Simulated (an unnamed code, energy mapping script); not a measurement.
# Spin model of NiI2 from collinear orders

How strongly do the moments of NiI2 couple under LDA+U (6 eV)? The plan is to run several orders and fit a Heisenberg model.

Program: the unnamed code. Level of theory: LDA with U = 6 eV on Ni d, ortho-atomic projectors; plane waves, U on orthogonalised atomic orbitals unless named otherwise, collinear spin, no spin–orbit coupling. Results are calculated unless marked as measured.

Most raw output is cut from this account.

The database entry behind the starting cell differs from later determinations by our own check (an axis about 0.9 % short against later determinations), so it need not match the best structure at ambient conditions.

**1. The starting structure**

The structure is trigonal, space group R-3m (No. 166). Conventional cell: a = 3.892 Å, b = 3.892 Å, c = 19.634 Å, α = 90.00°, β = 90.00°, γ = 120.00°. Nearest to Ni lie 6 I at 2.78 Å. I has 3 Ni at 2.78 Å nearest. Farther neighbours and most contacts between anions are not listed.

The U corrects the self-interaction that lets semilocal functionals spread d and f electrons too far. Its value here is typed, not computed.

**2. One set of occupation matrices for all orders**

A corrected shell can settle in several orbital fillings. One parallel run, with an occupation width a fifth wider than the orders use, therefore is to supply the occupation matrices. All orders start from them.

input.yaml

```yaml
crystal:
  lattice:
    - [1.946, 1.123523624, 6.544666667]
    - [-1.946, 1.123523624, 6.544666667]
    - [0.0, -2.247047248, 6.544666667]
  atoms:
    - { symbol: Ni, position: [0.0, 0.0, 0.0], spin: 2.0 }
    - { symbol: I, position: [0.25, 0.25, 0.25] }
    - { symbol: I, position: [0.75, 0.75, 0.75] }
magnetization:
  spin_polarized: true
kpoints:
  mp_grid: { grid: [8, 8, 8] }
hamiltonian:
  xc: lda
  hubbard:
    sites: [{ species: Ni, l: d, u_eff: 6.0 }]
    projectors: ortho-atomic
scf:
  occupations: { method: fermi_dirac, width: 0.06 }
output:
  eigenvalues: true
```

The run is started by

```console
$ dft run input.yaml --threads 4 --pin off --max-ram 8192MiB --backend cpu --events-out ev --progress --plain --runs-dir out
```

It took 33 s on 4 threads of Arm Neoverse V1, shared host; peak memory 1.4 GiB; 2.1 min of CPU time.

Read from the output:

```yaml
final_state: ferromagnetic
electrons_in_the_corrected_shells: 8.594 e
largest_moment: 1.426 μB
```

**3. Run 1 (parallel; cell A, 6 atoms)**

Each cell gets its own parallel run on the same mesh, so that most of the mesh error cancels in the differences.

input.yaml

```yaml
crystal:
  lattice:
    - [-1.946, 3.370570872, 0.0]
    - [-5.838, -3.370570872, 0.0]
    - [1.946, 1.123523624, 6.544666667]
  atoms:
    - { symbol: Ni, position: [0.5, 0.5, 0.0], spin: 2.0 }
    - { symbol: Ni, position: [0.0, 0.0, 0.0], spin: 2.0 }
    - { symbol: I, position: [0.5, 0.75, 0.75] }
    - { symbol: I, position: [0.0, 0.25, 0.75] }
    - { symbol: I, position: [0.5, 0.25, 0.25] }
    - { symbol: I, position: [0.0, 0.75, 0.25] }
magnetization:
  spin_polarized: true
kpoints:
  mp_grid: { grid: [7, 4, 4] }
hamiltonian:
  xc: lda
  hubbard:
    sites:
      - { species: Ni, l: d, u_eff: 6.0 }
      - { site: 0, l: d, u_eff: 6.0, starting_ns: [{ spin: up, occupation_matrix: ni1_major }, { spin: down, occupation_matrix: ni1_minor }] }
      - { site: 1, l: d, u_eff: 6.0, starting_ns: [{ spin: up, occupation_matrix: ni1_major }, { spin: down, occupation_matrix: ni1_minor }] }
    projectors: ortho-atomic
    occupation_matrices:
      ni1_major:
        matrix:
          - [0.996, 0.0, 0.0, 0.0, 0.0]
          - [0.0, 0.997, 0.0, 0.0, 0.0]
          - [0.0, 0.0, 0.997, 0.0, 0.0]
          - [0.0, 0.0, 0.0, 0.996, 0.0]
          - [0.0, 0.0, 0.0, 0.0, 0.996]
      ni1_minor:
        matrix:
          - [0.993, 0.0, 0.0, 0.0, 0.0]
          - [0.0, 0.525, 0.0, 0.0, 0.312]
          - [0.0, 0.0, 0.525, 0.312, 0.0]
          - [0.0, 0.0, 0.312, 0.784, 0.0]
          - [0.0, 0.312, 0.0, 0.0, 0.784]
scf:
  occupations: { method: fermi_dirac, width: 0.05 }
output:
  eigenvalues: true
```

Run time: 31 s. Hardware: 4 threads; peak memory 1 GiB.

Spin moment in the sphere by atom:

```
atom  spin moment in the sphere (μB)
 Ni1                            1.43
 Ni2                            1.43
  I3                            0.18
  I4                            0.18
  I5                            0.18
  I6                            0.18
```

The run ends ferromagnetic.

**4. Order 2: compensated +−, cell A of 6 atoms**

This order reverses 4 of the 6 neighbours at 3.89 Å, 4 of the 6 neighbours at 6.74 Å and 4 of the 6 neighbours at 6.92 Å, counted for an average magnetic atom.

Changes to input.yaml since step 3:

```diff
@@ -7,3 +7,3 @@
     - { symbol: Ni, position: [0.5, 0.5, 0.0], spin: 2.0 }
-    - { symbol: Ni, position: [0.0, 0.0, 0.0], spin: 2.0 }
+    - { symbol: Ni, position: [0.0, 0.0, 0.0], spin: -2.0 }
     - { symbol: I, position: [0.5, 0.75, 0.75] }
@@ -22,3 +22,3 @@
       - { site: 0, l: d, u_eff: 6.0, starting_ns: [{ spin: up, occupation_matrix: ni1_major }, { spin: down, occupation_matrix: ni1_minor }] }
-      - { site: 1, l: d, u_eff: 6.0, starting_ns: [{ spin: up, occupation_matrix: ni1_major }, { spin: down, occupation_matrix: ni1_minor }] }
+      - { site: 1, l: d, u_eff: 6.0, starting_ns: [{ spin: up, occupation_matrix: ni1_minor }, { spin: down, occupation_matrix: ni1_major }] }
     projectors: ortho-atomic
```

It took 34 s on 4 threads; peak memory 1.1 GiB.

Spin moment in the sphere by atom:

```
atom  spin moment in the sphere (μB)
 Ni1                            1.43
 Ni2                           -1.43
  I3                           -0.06
  I4                            0.06
  I5                           -0.06
  I6                            0.06
```

The run ends antiferromagnetic, 5.89 meV a magnetic atom above the parallel order of its cell.

**5. Parallel start in cell B (9 atoms)**

A new cell needs its own zero of energy.

input.yaml

```yaml
crystal:
  lattice:
    - [-5.838, -3.370570872, 0.0]
    - [-5.838, 3.370570872, 0.0]
    - [-1.946, -1.123523624, -6.544666667]
  atoms:
    - { symbol: Ni, position: [0.666666667, 0.666666667, 0.0], spin: 2.0 }
    - { symbol: Ni, position: [0.333333333, 0.333333333, 0.0], spin: 2.0 }
    - { symbol: Ni, position: [0.0, 0.0, 0.0], spin: 2.0 }
    - { symbol: I, position: [0.916666667, 0.666666667, 0.25] }
    - { symbol: I, position: [0.583333333, 0.333333333, 0.25] }
    - { symbol: I, position: [0.25, 0.0, 0.25] }
    - { symbol: I, position: [0.416666667, 0.666666667, 0.75] }
    - { symbol: I, position: [0.083333333, 0.333333333, 0.75] }
    - { symbol: I, position: [0.75, 0.0, 0.75] }
magnetization:
  spin_polarized: true
kpoints:
  mp_grid: { grid: [5, 5, 4] }
hamiltonian:
  xc: lda
  hubbard:
    sites:
      - { species: Ni, l: d, u_eff: 6.0 }
      - { site: 0, l: d, u_eff: 6.0, starting_ns: [{ spin: up, occupation_matrix: ni1_major }, { spin: down, occupation_matrix: ni1_minor }] }
      - { site: 1, l: d, u_eff: 6.0, starting_ns: [{ spin: up, occupation_matrix: ni1_major }, { spin: down, occupation_matrix: ni1_minor }] }
      - { site: 2, l: d, u_eff: 6.0, starting_ns: [{ spin: up, occupation_matrix: ni1_major }, { spin: down, occupation_matrix: ni1_minor }] }
    projectors: ortho-atomic
    occupation_matrices:
      ni1_major:
        matrix:
          - [0.996, 0.0, 0.0, 0.0, 0.0]
          - [0.0, 0.997, 0.0, 0.0, 0.0]
          - [0.0, 0.0, 0.997, 0.0, 0.0]
          - [0.0, 0.0, 0.0, 0.996, 0.0]
          - [0.0, 0.0, 0.0, 0.0, 0.996]
      ni1_minor:
        matrix:
          - [0.993, 0.0, 0.0, 0.0, 0.0]
          - [0.0, 0.525, 0.0, 0.0, 0.312]
          - [0.0, 0.0, 0.525, 0.312, 0.0]
          - [0.0, 0.0, 0.312, 0.784, 0.0]
          - [0.0, 0.312, 0.0, 0.0, 0.784]
scf:
  occupations: { method: fermi_dirac, width: 0.05 }
output:
  eigenvalues: true
```

Wall time 46 s (4 threads); peak memory 1.7 GiB; 3 min of CPU time.

The run ends ferromagnetic. For each magnetic atom its energy differs from the parallel run of the first cell by -0.40 meV, an error that one common reference would have brought in.

**6. Order 4: uncompensated ++−, cell B of 9 atoms**

This order reverses 4 of the 6 neighbours at 3.89 Å, 0 of the 6 neighbours at 6.74 Å and 2.67 of the 6 neighbours at 6.92 Å, counted for an average magnetic atom.

Changes to input.yaml since step 5:

```diff
@@ -8,3 +8,3 @@
     - { symbol: Ni, position: [0.333333333, 0.333333333, 0.0], spin: 2.0 }
-    - { symbol: Ni, position: [0.0, 0.0, 0.0], spin: 2.0 }
+    - { symbol: Ni, position: [0.0, 0.0, 0.0], spin: -2.0 }
     - { symbol: I, position: [0.916666667, 0.666666667, 0.25] }
@@ -26,3 +26,3 @@
       - { site: 1, l: d, u_eff: 6.0, starting_ns: [{ spin: up, occupation_matrix: ni1_major }, { spin: down, occupation_matrix: ni1_minor }] }
-      - { site: 2, l: d, u_eff: 6.0, starting_ns: [{ spin: up, occupation_matrix: ni1_major }, { spin: down, occupation_matrix: ni1_minor }] }
+      - { site: 2, l: d, u_eff: 6.0, starting_ns: [{ spin: up, occupation_matrix: ni1_minor }, { spin: down, occupation_matrix: ni1_major }] }
     projectors: ortho-atomic
```

Elapsed: 48 s, on 4 threads; peak memory 1.7 GiB.

The run ends ferrimagnetic, 12.78 meV a magnetic atom below the parallel order of its cell.

**7. Order 5: parallel, cell C of 6 atoms**

The parallel order again, as the reference for this cell.

input.yaml

```yaml
crystal:
  lattice:
    - [1.946, -3.370570872, 0.0]
    - [3.892, 0.0, 0.0]
    - [1.946, -1.123523624, 13.089333334]
  atoms:
    - { symbol: Ni, position: [0.0, 0.0, 0.0], spin: 2.0 }
    - { symbol: Ni, position: [0.5, 0.5, 0.5], spin: 2.0 }
    - { symbol: I, position: [0.875, 0.875, 0.375] }
    - { symbol: I, position: [0.375, 0.375, 0.875] }
    - { symbol: I, position: [0.625, 0.625, 0.125] }
    - { symbol: I, position: [0.125, 0.125, 0.625] }
magnetization:
  spin_polarized: true
kpoints:
  mp_grid: { grid: [8, 8, 8] }
hamiltonian:
  xc: lda
  hubbard:
    sites:
      - { species: Ni, l: d, u_eff: 6.0 }
      - { site: 0, l: d, u_eff: 6.0, starting_ns: [{ spin: up, occupation_matrix: ni1_major }, { spin: down, occupation_matrix: ni1_minor }] }
      - { site: 1, l: d, u_eff: 6.0, starting_ns: [{ spin: up, occupation_matrix: ni1_major }, { spin: down, occupation_matrix: ni1_minor }] }
    projectors: ortho-atomic
    occupation_matrices:
      ni1_major:
        matrix:
          - [0.996, 0.0, 0.0, 0.0, 0.0]
          - [0.0, 0.997, 0.0, 0.0, 0.0]
          - [0.0, 0.0, 0.997, 0.0, 0.0]
          - [0.0, 0.0, 0.0, 0.996, 0.0]
          - [0.0, 0.0, 0.0, 0.0, 0.996]
      ni1_minor:
        matrix:
          - [0.993, 0.0, 0.0, 0.0, 0.0]
          - [0.0, 0.525, 0.0, 0.0, 0.312]
          - [0.0, 0.0, 0.525, 0.312, 0.0]
          - [0.0, 0.0, 0.312, 0.784, 0.0]
          - [0.0, 0.312, 0.0, 0.0, 0.784]
scf:
  occupations: { method: fermi_dirac, width: 0.05 }
output:
  eigenvalues: true
```

The job ended after 39 s (4 threads; peak memory 1.4 GiB; 2.6 min of CPU time).

The run ends ferromagnetic. For each magnetic atom its energy differs from the parallel run of the first cell by -0.05 meV, an error that one common reference would have brought in.

**8. Run 6 (compensated +−; cell C, 6 atoms)**

This order reverses 0 of the 6 neighbours at 3.89 Å, 0 of the 6 neighbours at 6.74 Å and 6 of the 6 neighbours at 6.92 Å, counted for an average magnetic atom.

Changes to input.yaml since step 7:

```diff
@@ -7,3 +7,3 @@
     - { symbol: Ni, position: [0.0, 0.0, 0.0], spin: 2.0 }
-    - { symbol: Ni, position: [0.5, 0.5, 0.5], spin: 2.0 }
+    - { symbol: Ni, position: [0.5, 0.5, 0.5], spin: -2.0 }
     - { symbol: I, position: [0.875, 0.875, 0.375] }
@@ -22,3 +22,3 @@
       - { site: 0, l: d, u_eff: 6.0, starting_ns: [{ spin: up, occupation_matrix: ni1_major }, { spin: down, occupation_matrix: ni1_minor }] }
-      - { site: 1, l: d, u_eff: 6.0, starting_ns: [{ spin: up, occupation_matrix: ni1_major }, { spin: down, occupation_matrix: ni1_minor }] }
+      - { site: 1, l: d, u_eff: 6.0, starting_ns: [{ spin: up, occupation_matrix: ni1_minor }, { spin: down, occupation_matrix: ni1_major }] }
     projectors: ortho-atomic
```

The job ended after 31 s (4 threads; peak memory 1.4 GiB; 2 min of CPU time).

The run ends antiferromagnetic, 20.05 meV a magnetic atom below the parallel order of its cell.

**9. Order 7: parallel, cell D of 6 atoms**

This run holds the same structure in another cell (b 3.892 → 6.741 Å, c 13.281 → 6.920 Å, α 81.6 → 99.3°, β 81.6 → 106.3°, γ 60.0 → 90.0°).

input.yaml

```yaml
crystal:
  lattice:
    - [-3.892, 0.0, 0.0]
    - [0.0, 6.741141744, 0.0]
    - [1.946, -1.123523624, -6.544666667]
  atoms:
    - { symbol: Ni, position: [0.0, 0.0, 0.0], spin: 2.0 }
    - { symbol: Ni, position: [0.5, 0.5, 0.0], spin: 2.0 }
    - { symbol: I, position: [0.625, 0.875, 0.25] }
    - { symbol: I, position: [0.125, 0.375, 0.25] }
    - { symbol: I, position: [0.875, 0.625, 0.75] }
    - { symbol: I, position: [0.375, 0.125, 0.75] }
magnetization:
  spin_polarized: true
kpoints:
  mp_grid: { grid: [7, 4, 7] }
hamiltonian:
  xc: lda
  hubbard:
    sites:
      - { species: Ni, l: d, u_eff: 6.0 }
      - { site: 0, l: d, u_eff: 6.0, starting_ns: [{ spin: up, occupation_matrix: ni1_major }, { spin: down, occupation_matrix: ni1_minor }] }
      - { site: 1, l: d, u_eff: 6.0, starting_ns: [{ spin: up, occupation_matrix: ni1_major }, { spin: down, occupation_matrix: ni1_minor }] }
    projectors: ortho-atomic
    occupation_matrices:
      ni1_major:
        matrix:
          - [0.996, 0.0, 0.0, 0.0, 0.0]
          - [0.0, 0.997, 0.0, 0.0, 0.0]
          - [0.0, 0.0, 0.997, 0.0, 0.0]
          - [0.0, 0.0, 0.0, 0.996, 0.0]
          - [0.0, 0.0, 0.0, 0.0, 0.996]
      ni1_minor:
        matrix:
          - [0.993, 0.0, 0.0, 0.0, 0.0]
          - [0.0, 0.525, 0.0, 0.0, 0.312]
          - [0.0, 0.0, 0.525, 0.312, 0.0]
          - [0.0, 0.0, 0.312, 0.784, 0.0]
          - [0.0, 0.312, 0.0, 0.0, 0.784]
scf:
  occupations: { method: fermi_dirac, width: 0.05 }
output:
  eigenvalues: true
```

Wall time 48 s (4 threads); peak memory 1.3 GiB.

The run ends ferromagnetic. For each magnetic atom its energy differs from the parallel run of the first cell by -0.06 meV, an error that one common reference would have brought in.

**10. Compensated +− start in cell D (6 atoms)**

This order reverses 4 of the 6 neighbours at 3.89 Å, 4 of the 6 neighbours at 6.74 Å and 2 of the 6 neighbours at 6.92 Å, counted for an average magnetic atom.

Changes to input.yaml since step 9:

```diff
@@ -7,3 +7,3 @@
     - { symbol: Ni, position: [0.0, 0.0, 0.0], spin: 2.0 }
-    - { symbol: Ni, position: [0.5, 0.5, 0.0], spin: 2.0 }
+    - { symbol: Ni, position: [0.5, 0.5, 0.0], spin: -2.0 }
     - { symbol: I, position: [0.625, 0.875, 0.25] }
@@ -22,3 +22,3 @@
       - { site: 0, l: d, u_eff: 6.0, starting_ns: [{ spin: up, occupation_matrix: ni1_major }, { spin: down, occupation_matrix: ni1_minor }] }
-      - { site: 1, l: d, u_eff: 6.0, starting_ns: [{ spin: up, occupation_matrix: ni1_major }, { spin: down, occupation_matrix: ni1_minor }] }
+      - { site: 1, l: d, u_eff: 6.0, starting_ns: [{ spin: up, occupation_matrix: ni1_minor }, { spin: down, occupation_matrix: ni1_major }] }
     projectors: ortho-atomic
```

The job ended after 48 s (4 threads; peak memory 1.3 GiB).

The run ends antiferromagnetic, 6.89 meV a magnetic atom below the parallel order of its cell.

(Continued in part 2 of 2.)

[Logs and program files are shortened in this print: banners, set-up blocks, solver, clock and traceback lines can be left out without a mark of their own.]

[Logs are printed without paths, hosts, clocks, repeated set-up lines and the standing remarks that a program may print on its own settings, such as how far it seeks lower states.]

[Hosts, paths, dates, database ids (printed as entryN), source tags and the programs' standing remarks are cut or masked in the printed files.]

[Where a cell is said to come from a database of computed structures, the database is the Materials Project.]
